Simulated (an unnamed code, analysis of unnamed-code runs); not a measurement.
# The vacancy V_S (site 2) in SrAl2S4 (Cccm) at charge +1, part 2 of 2

How does the lattice of SrAl2S4 (Cccm) respond to V_S (site 2) at charge +1, and which states lie at the filling edge? The model is a cell of 56 host atoms with 1 S taken out.

unnamed code; plane-wave PAW DFT, LDA; relaxation and single points of a defect supercell at fixed charge in a uniform background.

So far: Starting point; Relaxation, LDA.

## 3. Single point on the relaxed structure

Level of this step: plane-wave PAW DFT, LDA; single point of a charged defect supercell on the structure relaxed with LDA (unnamed code).

This run also reports how far each state near the gap is spread, and the spin density at the nuclei.

Input file qp1_M1.point/input.yaml:

```yaml
crystal:
  checkpoint: "../qp1_M1.relax_smeared.run"
  host: checkpoint
total_charge: 1
basis:
  ecutwfc: 420
  xc_grid: 2
hamiltonian:
  xc: lda
kpoints:
  mp_grid: { grid: [1, 1, 1] }
magnetization:
  spin_polarized: true
  initial_magnetization: 1
  spin_locking: { lock_magnetization: hard }
scf:
  occupations: { method: fermi_dirac, width: 0.01 }
  max_iter: 80
output:
  forces: true
  eigenvalues: true
  charged_corrections:
    epsilon: [5.15, 4.65, 4.64]
    static_epsilon: [9.32, 8.46, 7.92]
    defect_position: [0.416698, 0.416698, 0.833302]
  eigenstates: { localisation: true }
  populations: true
  efg: {}
  band_densities: [{ bands: [v1, v1] }, { bands: [c1, c1] }]
  write_density: true
  write_potential: true
  volumetric_format: npy
  elf: true
checkpoint:
  write: "../qp1_M1.point.run"
  compress: false
  write_wavefunctions: false
  write_every: 100000
```

Command:

```console
dft run input.yaml --threads 4 --pin off --max-ram 7536MiB --backend cpu --events-out ev --progress --plain --runs-dir out
```

Numbers of over 12 decimals in the logs are rounded to 6 here.

The log of the run:

```text
[...]
crystal.checkpoint: the structure is that of <dir>, a `relax` run, at its step 6: its result, under lda at a charge of 1 e; 55 atoms read, 0 with a starting moment; no density is read with it (checkpoint.read); crystal.structure_sha256 for this input is
Sr: output.efg is read without spin–orbit coupling, which moves field gradients at and beside such atoms by some per cent and up to a factor of two; PAW files take it under magnetization.noncollinear and magnetization.spin_orbit
[...]
Crystal: 55 atoms, lattice volume = 1231.719 Å³
Basis set: ecut = 420 eV, 24079 PW (Γ), exchange–correlation on 200×160×160 points (8 copies of the dense FFT grid, shifted against one another)
Bands: 212, of which v1, the nominal top of the filled ones, is band 157 counted from 1 (156 counted from 0)
Symmetry: 1 space group operations
[...]
k-points: 1
[...]
Starting moments: Σ|m| = 1 μB on 55 of 55 sites
[...]
SCF iter   1: F=—  HF=-62816.273625 eV  |F-HF|=—  |Δ(HF+E_count)|=         —  Δρ=1.99e-2 (↑1.93e-2 ↓1.99e-2)  dr2=3.42e1  dr2_m=4.31e-2  M=1.000 μB ∫|m|=1.012 μB  β_m=0.30  ethr=3.10e-3  ⟨swp⟩=9.0  Hψ=2502  notcnv=0  defer=2
[...]
SCF iter  10: F=-62802.056674 eV  HF=-62802.056674 eV  |F-HF|=5.62e-9  |Δ(HF+E_count)|=   1.12e-8  Δρ=4.03e-7 (↑4.03e-7 ↓3.90e-7)  dr2=1.51e-8  dr2_m=3.08e-11  M=1.000 μB ∫|m|=1.032 μB  ethr=3.19e-11  ⟨swp⟩=20.5  Hψ=4352  notcnv=0
SCF 1 converged in 10 iterations: F = -62802.056674 eV  dr2 = 1.51e-8
[...]
SCF converged after 10 iterations
Stability checked in part: among states of this total moment the steps that led to this state did not find it unstable. No probe was made; neither looks for a lower state of another moment (fixed_total_moment; see scf.lower_state_search)
Magnetization: 1.0000 μB (157.0000 up, 156.0000 down)
Absolute magnetization: 1.0344 μB (∫|ρ↑−ρ↓|, with the PAW one-centre terms)
[...]
Per-site moments (μB) at R_I (Å): [(0.000981835, 1.241448), (0.000593241, 1.235381), (0.000985291, 1.241256), [... 52 left out ...]
Free energy (F): -62802.056674 eV
[...]
Internal energy: -62802.056674 eV  (E = F + TS)
E sigma→0 (E₀):  -62802.056674 eV
Fermi energy:    5.648791 (↑ 6.538047, ↓ 5.262010) eV
[...]
--- Forces (eV/Å), atoms counted from 1 ---
  atom   1  Sr    -0.00161333    -0.00211473    -0.00135345
  atom   2  Sr    -0.00086172     0.00012587     0.00199357
  [... 3 atoms left out ...]
  atom   6  Sr    -0.00254835     0.00383461    -0.00457844
  [... 1 atom left out ...]
  atom   8  Sr     0.00277156    -0.00483887    -0.00571564
  [... 3 atoms left out ...]
  atom  12  Al    -0.00096442    -0.00688957     0.00516521
  [... 1 atom left out ...]
  atom  14  Al     0.00193236     0.00673568    -0.00099903
  [... 3 atoms left out ...]
  atom  18  Al     0.00125255     0.00050185     0.00427596
  [... 9 atoms left out ...]
  atom  28  S      0.00594215    -0.00118257     0.00282350
  [... 1 atom left out ...]
  atom  30  S     -0.00461418     0.00057665     0.00222549
  [... 17 atoms left out ...]
  atom  48  S      0.00096448     0.00082320    -0.00245089
  atom  49  S      0.00133031     0.00052061     0.00053946
  [... 2 atoms left out ...]
  atom  52  S     -0.00153309    -0.00018312    -0.00137273
  [... 3 atoms left out ...]
  max |Σ_I F_I| component: 4.09e-6 eV/Å
--- PAW observables at the nuclei: V_zz in 10²¹ V/m², potentials from the cell's mean, atoms counted from 1 ---
  [... 10 lines on atoms farther from the defect left out ...]
  atom   6  Sr V_zz =    +5.209393   η = 0.6187   by run symmetry: allowed
            electrostatic potential = -5506.837384 V   contact ρ = 399264.434483 e/Å³   contact ρ_s (e/Å³): all electrons +0.040895, valence +0.040878
  [... 2 lines on atoms farther from the defect left out ...]
  atom   8  Sr V_zz =    +5.212340   η = 0.6237   by run symmetry: allowed
[...]
atom  12  Al V_zz =    +3.844612   η = 0.5343   by run symmetry: allowed
[...]
atom  14  Al V_zz =    +3.879637   η = 0.5343   by run symmetry: allowed
[...]
atom  18  Al V_zz =    -1.311712   η = 0.3260   by run symmetry: allowed
[...]
atom  28  S  V_zz =    +5.502296   η = 0.9293   by run symmetry: allowed
[...]
atom  30  S  V_zz =    +5.498881   η = 0.9281   by run symmetry: allowed
[...]
atom  48  S  V_zz =    -7.481311   η = 0.4431   by run symmetry: allowed
[...]
atom  49  S  V_zz =    -5.387995   η = 0.5119   by run symmetry: allowed
[...]
atom  52  S  V_zz =    -5.392991   η = 0.5061   by run symmetry: allowed
[...]
F Makov-Payne    = n/a  (the rows are of the electrons' constant alone; dft place-levels tells what screens the charge)
[...]
--- Band table (eV) ---
[...]
--- Löwdin populations: 55 sites ---
  site symbol       q [e]    m [muB]
     0     Sr      8.3139     0.0023
     1     Sr      8.3110     0.0044
  [... 3 atoms left out ...]
     5     Sr      8.3094     0.0077
  [... 1 atom left out ...]
     7     Sr      8.3094     0.0077
  [... 3 atoms left out ...]
    11     Al      2.5621     0.3111
  [... 1 atom left out ...]
    13     Al      2.5607     0.3082
  [... 3 atoms left out ...]
    17     Al      2.4535     0.0004
  [... 9 atoms left out ...]
    27      S      6.5216     0.0267
  [... 1 atom left out ...]
    29      S      6.5213     0.0265
  [... 17 atoms left out ...]
    47      S      6.4650     0.1624
    48      S      6.5674     0.0026
  [... 2 atoms left out ...]
    51      S      6.5673     0.0026
  [... 3 atoms left out ...]
  spilling = 0.012707 (of n_electrons = 313.000000)
--- Band densities, each state counted as filled ---
  window                                       electrons  max residual (eV)  cut levels
  bands: [v1, v1]                    1.000000 + 1.000000             2.9e-4           0
  bands: [c1, c1]                    1.000000 + 1.000000             4.9e-4           0
```

Wall time 33 s (4 threads of Intel Xeon Platinum 8375C at 2.90GHz (Ice Lake), shared host); peak memory 1.8 GiB.

The column dr2 measures how far the density is from self-consistency, as an energy; F and HF (Harris–Foulkes) agree once it is small.

States next to the filling edge at the first k-point, on the run's own zero (eigenstates.tsv). The participation number counts the atoms that a state is spread over, of 55; bands count from 0.

```csv
spin,band,energy (eV),occupation,participation,largest share on,share
down,150,4.237,1.00,36.4,S41,0.04
down,151,4.241,1.00,16.3,S54,0.11
down,152,4.330,1.00,29.2,S47,0.08
down,153,4.392,1.00,17.9,S53,0.11
down,154,4.495,1.00,19.2,S53,0.07
down,155,4.553,1.00,19.1,S36,0.07
down,156,5.971,0.00,6.3,Al12,0.26
down,157,8.113,0.00,9.1,Al14,0.22
down,158,8.185,0.00,39.5,Sr6,0.05
down,159,8.430,0.00,47.4,Sr6,0.04
down,160,8.452,0.00,49.0,Al9,0.03
up,151,4.232,1.00,36.0,S44,0.04
up,152,4.325,1.00,28.6,S47,0.08
up,153,4.384,1.00,18.0,S53,0.11
up,154,4.493,1.00,19.2,S53,0.07
up,155,4.552,1.00,19.1,S36,0.07
up,156,5.327,1.00,6.3,Al12,0.25
up,157,7.750,0.00,7.0,Al14,0.25
up,158,8.175,0.00,39.7,Sr6,0.05
up,159,8.417,0.00,47.3,Sr6,0.04
up,160,8.418,0.00,46.9,Sr8,0.04
up,161,8.542,0.00,30.9,Al14,0.07
```

Under LDA at the zone centre alone, the highest filled state is spin up, spread over 6 of 55 atoms, and the lowest empty one, 0.64 eV above it, is spin down, spread over 6 of 55 atoms.

Valence electrons by atom (Löwdin), nearest atoms first, with the excess over far atoms of the same element, which can also hold differences between inequivalent host sites (the log counts sites from 0):

```csv
atom,distance from the centre (Å),electrons,excess
Al12,2.35,2.562,0.102
Al14,2.37,2.561,0.101
Sr8,3.18,8.309,-0.004
Sr6,3.20,8.309,-0.004
S52,3.36,6.567,0.012
S49,3.38,6.567,0.012
S48,3.52,6.465,-0.090
S28,3.65,6.522,-0.034
```

The largest moments in the atoms' spheres: S48 0.10, Al12 0.05, Al14 0.05, S28 0.02, S30 0.02, S31 0.01 μB.

Contact couplings A = (2/3) μ0 ge μB gN μN ρs / (2S h), for each element's most abundant magnetic isotope:

```csv
atom,isotope,distance from the centre (Å),contact spin density (e/Å³),A (MHz)
Al12,27Al,2.35,1.07,184.7
Al14,27Al,2.37,1.05,181.0
S48,33S,3.52,0.178,9.0
S45,33S,6.77,0.166,8.4
S27,33S,6.91,0.136,6.9
S29,33S,6.92,0.136,6.9
Al16,27Al,5.66,0.0395,6.8
Al10,27Al,5.68,0.0393,6.8
S31,33S,3.85,0.105,5.3
S25,33S,3.85,0.104,5.3
```

Spin density in the ac plane at fractional y = 0.417, through the centre, with atoms of Sr and Al and S within 0.45 Å of it.

Ten even steps from '0' (0.000 e/Å³) to '9' (0.087 e/Å³), each cell a mean:
```
00000000000000000000000000000000000000000
00000000000000001110000000000000000000000
00000000000000011222110000000000000000000
00000000000000011234321000000000000000000
00000000000000001245553100000000000000000
00000000000000001235786310000000000000000
00000000000000000124799520000000000000000
00000000000000000012478520000000000000000
00000000000000000000134200000000000000000
00000000000000000000001100000000000000000
00000000000000000000000000000000000000000
00000000000000000000000000000000000000000
00000000000000000000000000000000000000000
00000000000000000000000000000000000000000
00000000000000000000000000000000000000000
00000000000000000000000000000000000000000
00000000000000000000000000000000000000000
00000000000000000000000000000000000000000
00000000000000000000000000000000000000000
00000000000000000000000000000000000000000
00000000000000000000000000000000000000000
00000000000000000000000000000000000000000
00000000000000000000000000000000000000000
00000000000000000000000000000000000000000
```
Columns run along a (14.5 Å), rows up along c (11.8 Å). Atoms in or near the plane, at fractional coordinates: Sr at (0.88, 0.12), Sr at (0.88, 0.62), Al at (0.61, 0.12), Al at (0.62, 0.61), Al at (0.13, 0.13), Al at (0.13, 0.63), S at (0.92, 0.33), S at (0.92, 0.83), S at (0.41, 0.33).

Electrostatic potential energy in the ac plane at fractional y = 0.417, through the centre, with atoms of Sr and Al and S within 0.45 Å of it. With pseudopotentials it is smooth inside the atoms' cores, unlike the true potential.

Ten even steps from '0' (-33 eV) to '9' (10 eV), each cell a mean:
```
99743579999999999999999877899999999999999
99863258999999999999999865789999998667999
99997557899999999999999987789999997201489
99999988999999999999999999989999998402127
89999999999999999999999999999999999831104
78889999999999999999988999999988788986324
76567899999999999999887678999987545789887
86444579999999999999875445789987300157999
98545458999999999999985466578998510004799
99864446899999999999998556547899851001689
99887667899999999999999865446899987533688
98777888999999999999999887777899999887789
99743589999999999999999867889999999999999
99863258999998767899999865689999998667999
99997567999998400269999987789999997201489
99999988999999611105899999989999998402127
89999999999999961101799999999999999831103
78889999999999997423688999999988888986324
76567899999999999988776678999987545789887
86444589999999999999864456899987200158999
98545457999999999999975565579998500005899
99864446899999999999997555468999851001689
99887667899999999999999865568999987423689
98877888899999999999999888788999999877789
```
Columns run along a (14.5 Å; values clipped at the 3rd and 97th percentile), rows up along c (11.8 Å). Atoms in or near the plane, at fractional coordinates: Sr at (0.88, 0.12), Sr at (0.88, 0.62), Al at (0.61, 0.12), Al at (0.62, 0.61), Al at (0.13, 0.13), Al at (0.13, 0.63), S at (0.92, 0.33), S at (0.92, 0.83), S at (0.41, 0.33).

ELF in the ac plane at fractional y = 0.417, through the centre, with atoms of Sr and Al and S within 0.45 Å of it. It is the smooth field of the valence electrons, not physical close to the nuclei.

Values, 13 rows by 16 columns, each cell a mean:
```
0.46 0.83 0.82 0.39 0.05 0.03 0.12 0.09 0.45 0.82 0.77 0.22 0.18 0.69 0.55 0.15
0.19 0.62 0.89 0.73 0.15 0.05 0.51 0.56 0.21 0.64 0.86 0.56 0.20 0.83 0.57 0.66
0.52 0.11 0.35 0.51 0.17 0.03 0.47 0.89 0.60 0.14 0.37 0.36 0.08 0.50 0.64 0.62
0.71 0.24 0.26 0.08 0.03 0.01 0.12 0.69 0.85 0.35 0.14 0.06 0.51 0.56 0.44 0.74
0.30 0.07 0.50 0.35 0.05 0.00 0.01 0.17 0.53 0.10 0.29 0.21 0.43 0.77 0.64 0.15
0.43 0.57 0.34 0.33 0.07 0.02 0.01 0.07 0.46 0.50 0.19 0.30 0.10 0.53 0.79 0.20
0.58 0.81 0.70 0.18 0.10 0.40 0.32 0.07 0.50 0.81 0.68 0.18 0.10 0.34 0.28 0.08
0.28 0.81 0.88 0.48 0.24 0.83 0.79 0.47 0.24 0.80 0.84 0.44 0.22 0.82 0.80 0.44
0.32 0.28 0.72 0.63 0.13 0.77 0.40 0.63 0.31 0.28 0.72 0.59 0.12 0.75 0.43 0.62
0.69 0.18 0.12 0.17 0.05 0.31 0.77 0.79 0.63 0.13 0.11 0.11 0.24 0.31 0.71 0.76
0.56 0.15 0.45 0.19 0.03 0.02 0.21 0.54 0.61 0.15 0.33 0.12 0.62 0.78 0.38 0.44
0.27 0.23 0.36 0.44 0.12 0.01 0.01 0.05 0.25 0.12 0.33 0.31 0.25 0.74 0.77 0.13
0.54 0.78 0.52 0.25 0.11 0.02 0.01 0.07 0.48 0.75 0.41 0.19 0.06 0.25 0.51 0.14
```
Columns run along a (14.5 Å), rows up along c (11.8 Å). Atoms in or near the plane, at fractional coordinates: Sr at (0.88, 0.12), Sr at (0.88, 0.62), Al at (0.61, 0.12), Al at (0.62, 0.61), Al at (0.13, 0.13), Al at (0.13, 0.63), S at (0.92, 0.33), S at (0.92, 0.83), S at (0.41, 0.33).

From the caveats of place-levels on the LDA run of this state at the zone centre alone, each cut to its opening words:

- charge +1 (1 μB): its only k-point is the zone centre, where a defect's energies can be off by tenths of an eV or more
- charge +1 (1 μB): its displacements don't fall off away from the defect: farther atoms stand 0.028 Å off the host's places

## 4. Summary of results

| Item | Value |
| --- | --- |
| charge | +1 |
| total moment | 1.00 μB, locked in the input |
| energy gained in the first finished relaxation of this state as set up | 1.68 eV, from the randomly displaced start |
| largest displacement from the ideal sites | 0.14 Å |
| atoms nearest to the centre | Al 2.35, Al 2.37, Sr 3.18, Sr 3.20, S 3.36, S 3.38 Å |
| highest filled state at the first k-point | spin up, spread over 6 of 55 atoms |
| lowest empty state at the first k-point | 0.64 eV above it, spin down, spread over 6 of 55 atoms |
| largest contact hyperfine coupling | 185 MHz (27Al, Al12) |

In words: At charge +1 the cell relaxes by 1.68 eV from its start (a figure that depends in part on that start) in its first finished relaxation; after the last one (LDA) atoms stand up to 0.14 Å from the ideal sites; at the first k-point the highest filled state is spread over 6 of 55 atoms and the lowest empty one lies 0.64 eV above it. place-levels (LDA) holds charge +1 at 1 μB. The energy fell by 1.677 eV from the randomly displaced start; against the sites as typed, Al14 ends farthest off, by 0.14 Å, once the mean shift is taken out. Against a neutral run at the same places, place-levels reads the difference in charge as narrow (1.31 Å where it is widest against the cell, wide from 1.58 Å); the carrier so read can be that of either run. What this leaves open: sampling at the zone centre alone can move energies of charged and open-shell states by tenths of an eV or more in cells of this size; LDA makes the gap too small and tends to spread out bound carriers.

[Logs are printed without paths, hosts, clocks, repeated set-up lines and the standing remarks that a program may print on its own settings, such as how far it seeks lower states.]

[Hosts, paths, dates, database ids (printed as entryN), source tags and the programs' standing remarks are cut or masked in the printed files.]

[A defect's name tells the site on which it was built; relaxed atoms can leave that site.]

[For some hosts the program warned that the k-mesh of the response run may be too coarse for force constants and the static dielectric constant; such warnings are not shown here.]
